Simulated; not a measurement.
# Bands by layer and vacuum level of the (001) face of hcp Mg (4-atom slab), part 2 of 2

How far below the vacuum do the levels of the (001) face of hcp Mg (4-atom slab) lie, and where along the normal do they sit?

What experiments report for this system:
- Work function, clean Mg(0001) work function: 3.84 eV (clean Mg surface, quoted literature value; literature value quoted for comparison; surface orientation of the measured sample not stated explicitly). Quoted in “O adsorption and incipient oxidation of the Mg(0001) surface”, 2003, arxiv:cond-mat/0307038.
- Relaxation, expansion of first interlayer distance relative to bulk spacing: 1.7 % (clean Mg(0001), quoted literature value; literature value quoted for comparison; temperature not stated). Quoted in “O adsorption and incipient oxidation of the Mg(0001) surface”, 2003, arxiv:cond-mat/0307038.

DFT, PBEsol, plane-wave PAW, scalar-relativistic; PAW set soft_1.

So far, work function, upper face (eV): step 2 (relaxation) 3.87.

### 3. Layer-resolved bands, DOS and potential (continued)

The DOS has structure finer than the step of the table below, so its rows give means over 0.5 eV, whole bins alone (the curve runs from -8.38 to 3.42 eV). Peaks (eV: height): total -1.77: 2.50, -0.97: 2.87, 0.03: 2.49, 1.12: 2.76, 1.62: 2.71, 2.23: 3.76, 2.92: 2.59; Mg 3s -5.58: 0.919, -4.88: 1.31, -4.08: 1.70, -2.88: 1.61, -1.77: 1.88, -0.97: 1.55, 1.02: 0.895; Mg 3p* -0.88: 1.49, 0.03: 1.77, 0.62: 1.60, 1.62: 2.51, 2.23: 3.13, 2.92: 2.42.

* holds the states left over by the projection beside any projected weight of its own. The DOS by E, zero at the Fermi level; means over each step; values in states/eV/cell:

```
E (eV)    total    Mg 3s   Mg 3p*
  -7.5        0        0        0
  -7.0  0.00225  0.00224   9.1e-6
  -6.5    0.215    0.214   9.1e-4
  -6.0    0.400    0.397  0.00258
  -5.5    0.784    0.774  0.00936
  -5.0    0.801    0.787   0.0144
  -4.5    0.748    0.725   0.0228
  -4.0     1.33     1.27   0.0600
  -3.5    0.985    0.918   0.0672
  -3.0     1.41     1.26    0.145
  -2.5     1.33     1.15    0.180
  -2.0     1.63     1.30    0.333
  -1.5     1.43     1.01    0.419
  -1.0     2.15     1.11     1.04
  -0.5     1.63    0.493     1.14
   0.0     2.23    0.650     1.58
   0.5     1.54    0.439     1.10
   1.0     2.19    0.777     1.42
   1.5     2.30    0.299     2.00
   2.0     2.32    0.406     1.92
   2.5     2.66    0.401     2.26
   3.0     2.08    0.130     1.95
```

Sums over each group's atoms; a table of it gives point samples, which can step over narrow peaks. Table of DOS of the group by E, zero at the Fermi level; values in states/eV:

```
E (eV)  layer 1: Mg 3s  other layers: Mg 3s  layer 2: Mg 3s  layer 3: Mg 3s
 -8.32               0                    0               0               0
 -7.72               0                    0               0               0
 -7.12               0                    0               0               0
 -6.53          0.0253               0.0253          0.0891          0.0891
 -5.92          0.0437               0.0437           0.118           0.118
 -5.53           0.156                0.156           0.262           0.262
 -4.92           0.202                0.202           0.315           0.315
 -4.33           0.206                0.206           0.161           0.161
 -3.73           0.224                0.224           0.277           0.277
 -3.12           0.273                0.273           0.236           0.236
 -2.52           0.247                0.247           0.296           0.296
 -1.93           0.366                0.366           0.249           0.249
 -1.32           0.118                0.118           0.154           0.154
 -0.72           0.211                0.211           0.148           0.148
 -0.12           0.157                0.157           0.215           0.215
  0.07           0.209                0.209           0.124           0.124
  0.47          0.0909               0.0909          0.0508          0.0508
  0.88           0.206                0.206           0.157           0.157
  1.48          0.0701               0.0701          0.0628          0.0628
  2.08           0.105                0.105           0.116           0.116
  2.67          0.0898               0.0898          0.0283          0.0283
  3.27          0.0174               0.0174          0.0462          0.0462
```

This run's widths, added to any smearing of the DOS itself: Gaussian 0.45 eV, Lorentzian 0.05 eV plus 0.05 an eV of depth. Intensity against binding energy, zero at the Fermi level; values in % of the maximum within 13 eV:

```
binding energy (eV)  21.2 eV  100 eV  1486.7 eV  5950 eV  8047.8 eV
               -1.0     1.26    1.27       1.17     1.14       1.14
               -0.5     3.18    3.43       2.66     2.55       2.54
                0.0     42.0    48.0       31.5     29.1       28.9
                0.5     65.2    74.5       49.5     46.0       45.6
                1.0     92.2    96.6       81.7     79.3       79.0
                1.5     81.5    78.7       80.0     79.6       79.6
                2.0     94.7    90.4       95.7     95.9       95.9
                2.5     84.3    78.1       87.5     88.2       88.3
                3.0     83.1    76.7       86.9     87.8       87.9
                3.5     69.1    63.7       72.8     73.6       73.7
                4.0     76.8    69.7       81.6     82.8       82.9
                4.5     57.4    51.5       61.4     62.3       62.4
                5.0     51.0    44.9       55.0     56.0       56.1
                5.5     43.5    37.9       47.1     48.0       48.1
                6.0     28.4    24.1       31.0     31.7       31.7
                6.5     15.0    12.6       16.5     16.9       16.9
                7.0     4.45    3.79       4.85     4.95       4.96
                7.5     1.90    1.65       2.05     2.09       2.09
                8.0     1.18    1.04       1.27     1.29       1.29
```

Maxima picked by a test of local sharpness, so broad peaks and shoulders can be missing; peaks within 0.45 eV of a curve's cut are left out. Valence peaks, by row:

```
photon energy (eV)  binding energy (eV)  height (% of the maximum within 13 eV)  main shell  its share (%)
              21.2                 3.95                                   77.25       Mg 3s          98.33
              21.2                  2.8                                   86.09       Mg 3s          96.03
              21.2                  1.8                                     100       Mg 3s           90.9
              21.2                 0.95                                   94.02       Mg 3s          75.96
               100                 3.95                                   70.09       Mg 3s          97.15
               100                  2.8                                   79.42       Mg 3s          93.33
               100                  1.8                                   95.85       Mg 3s          85.28
               100                  0.9                                     100       Mg 3s          62.92
              1487                 3.95                                   82.14       Mg 3s          99.63
              1487                 2.85                                   89.91       Mg 3s          99.12
              1487                  1.8                                     100       Mg 3s          97.83
              1487                    1                                   82.28       Mg 3s           93.9
              5950                 3.95                                   83.26       Mg 3s           99.9
              5950                 2.85                                   90.79       Mg 3s          99.76
              5950                  1.8                                     100       Mg 3s           99.4
              5950                    1                                   79.88       Mg 3s          98.27
              8048                 3.95                                   83.36       Mg 3s          99.92
              8048                 2.85                                   90.87       Mg 3s          99.82
              8048                  1.8                                     100       Mg 3s          99.55
              8048                    1                                   79.65       Mg 3s           98.7
```

The planar mean, electrostatic potential oscillates, so the rows of the table below give means over windows of 1 Å about each position, cut where the curve ends. Its maxima inside the range that stand out by 2 % of the span (Å: eV): 8.3: 1.03, 10.9: 1.06, 13.5: 1.03. Its minima: 7.0: -13.6, 9.6: -13.4, 12.2: -13.4, 14.8: -13.6.

From the Fermi level. Table of planar mean, electrostatic potential by z; means over each step:

```
z (Å)  planar mean, electrostatic potential (eV)
    0                                       3.87
    1                                       3.87
    2                                       3.87
    3                                       3.86
    4                                       3.81
    5                                       3.33
    6                                     -0.309
    7                                      -10.5
    8                                     -0.690
    9                                      -4.80
   10                                      -7.62
   11                                      0.270
   12                                      -9.57
   13                                      -2.49
   14                                      -2.28
   15                                      -9.89
   16                                      0.992
   17                                       3.50
   18                                       3.83
   19                                       3.87
   20                                       3.87
   21                                       3.87
```

Shapes are the site's partial DOS without matrix elements, which overweights lines from ligand s bands. The intensity, Mg L2,3 by emission energy less the core level's binding energy, zero at the Fermi level; read off at these points:

```
emission energy less the core level's binding energy (eV)  intensity, Mg L2,3 (% of the unpolarised maximum)
                                                    -8.00                                               1.06
                                                    -7.50                                               1.76
                                                    -7.00                                               4.55
                                                    -6.50                                               16.6
                                                    -6.00                                               31.8
                                                    -5.50                                               48.1
                                                    -5.00                                               56.2
                                                    -4.50                                               62.7
                                                    -4.00                                               83.0
                                                    -3.50                                               73.8
                                                    -3.00                                               87.9
                                                    -2.50                                               88.6
                                                    -2.00                                               96.4
                                                    -1.88                                               99.5
                                                    -1.50                                               79.8
                                                    -1.00                                               77.9
                                                    -0.50                                               45.0
                                                     0.00                                               27.8
                                                     0.50                                               1.74
                                                     1.00                                              0.680
```

Shapes are the site's partial DOS without matrix elements, which overweights lines from ligand s bands. Emission peaks, by row:

```
   line  energy (eV)  height (%)
Mg L2,3        -3.95       83.52
Mg L2,3         -2.8       90.97
Mg L2,3        -1.85         100
Mg L2,3           -1       78.43
```

Recipe: projected DOS times atomic cross section and asymmetry factor (unpolarised light, 54.7° from the beam), occupied states only, Fermi edge at 300 K, a Lorentzian width of 0.05 eV growing by 0.05 eV per eV of binding energy, and a resolution of 0.45 eV. Each atom is damped by exp[−depth/(λ cos θ)], θ = 45° from the normal, λ from the universal curve. Curves are cut 10 eV under the photon energy, above any shell that the free atom's threshold puts out of reach, or at the lower edge of the window: 8.4 eV at 21.2 eV, 8.4 eV at 100 eV, 8.4 eV at 1486.7 eV, 8.4 eV at 5950 eV and 8.4 eV at 8047.8 eV. A star in tables and legends marks shells that hold the states left over by the projection (26.4 % of the filled ones), a stand-in for orbitals that the files don't project on. Matrix elements of the solid and inelastic losses aren't modelled, nor non-dipole terms, which matter above 3 keV.

How the area divides among the shells (%):

```
 shell  21.2 eV  100 eV  1486.7 eV  5950 eV  8047.8 eV
 Mg 3s     89.8    83.5       97.5     99.3       99.5
Mg 3p*     10.2    16.5        2.5      0.7        0.5
```

Cross sections used, in Mb an electron:

```
 shell  21.2 eV  100 eV  1486.7 eV  5950 eV  8047.8 eV
 Mg 3s     0.12   0.029     1.8e-4   4.8e-6     2.0e-6
Mg 3p*    0.039   0.016     1.3e-5   9.1e-8     2.9e-8
```

Regions along c: top from 13.5 to 18.8 Å, middle from 9.6 to 12.2 Å. The middle region lies between layers and holds no atom.

States with weight above 0.08 nearest the zero at K of the zone, within the window kept, -6.6 to 2.6 eV (levels that the program groups as degenerate share a row):

```
E (eV)  weight, total  weight, top  weight, middle
 -0.31           1.00         0.13            0.41
 -0.29           2.00         0.22            0.87
  0.37           2.00         0.69            0.10
  0.38           1.00         0.32            0.07
  1.56           1.00         0.33            0.30
  2.17           2.00         0.55            0.71
```

States with weight above 0.08 nearest the zero at Γ of the zone, within the window kept, -6.6 to 2.6 eV (levels that the program groups as degenerate share a row):

```
E (eV)  weight, total  weight, top  weight, middle
 -6.55           1.00         0.13            0.41
 -5.78           1.00         0.31            0.06
 -4.48           1.00         0.32            0.33
 -2.71           1.00         0.28            0.15
 -0.97           1.00         0.31            0.17
  1.23           1.00         0.34            0.20
```

States with weight above 0.08 nearest the zero at M of the zone, within the window kept, -6.6 to 2.6 eV (levels that the program groups as degenerate share a row):

```
E (eV)  weight, total  weight, top  weight, middle
 -1.82           1.00         0.13            0.41
 -1.80           1.00         0.12            0.43
 -1.13           1.00         0.33            0.06
 -1.07           1.00         0.32            0.06
  0.24           1.00         0.31            0.31
  0.37           1.00         0.30            0.35
  1.88           1.00         0.27            0.17
  2.15           1.00         0.31            0.13
```

The largest force component on a free atom is 0.026 eV/Å, so the atoms are at rest for these settings too. At the Fermi level the DOS is 2.46 states/eV a cell.

### 4. Summary of results

```yaml
work_function: 3.87 eV
```

In words: The Fermi level of the (001) face of hcp Mg (4-atom slab) lies 3.87 eV below the vacuum. Against experiment, the work function is 3.87 eV here and 3.84 eV measured (quoted in “O adsorption and incipient oxidation of the Mg(0001) surface”, 2003, arxiv:cond-mat/0307038), alike to 0.05 eV. Small or evenly spaced maxima in the DOS and spectra can be ripples of the k-mesh or the slab's few quantum-well levels. The slab's own atoms span 7.8 Å, so bulk bands appear as a few quantum-well levels, and states of the two faces can mix.

Run times and hardware (PBEsol, Mg, 4 atoms, k-mesh 12×12×1, cutoff 420 eV), all on 4 threads of Arm Neoverse V2, shared host:

| run | wall time |
| --- | --- |
| relaxation of atoms | 2.2 s |
| SCF, states at listed k-points and DOS | 3 s |

[Logs are printed without paths, hosts, clocks, repeated set-up lines and the standing remarks that a program may print on its own settings, such as how far it seeks lower states.]

[Hosts, paths, dates, database ids (printed as entryN), source tags and the programs' standing remarks are cut or masked in the printed files.]

[Maps of the electrostatic potential energy from the program leave out the sawtooth potential of an applied field or a dipole correction, so their vacuum need not be flat; work functions include it.]
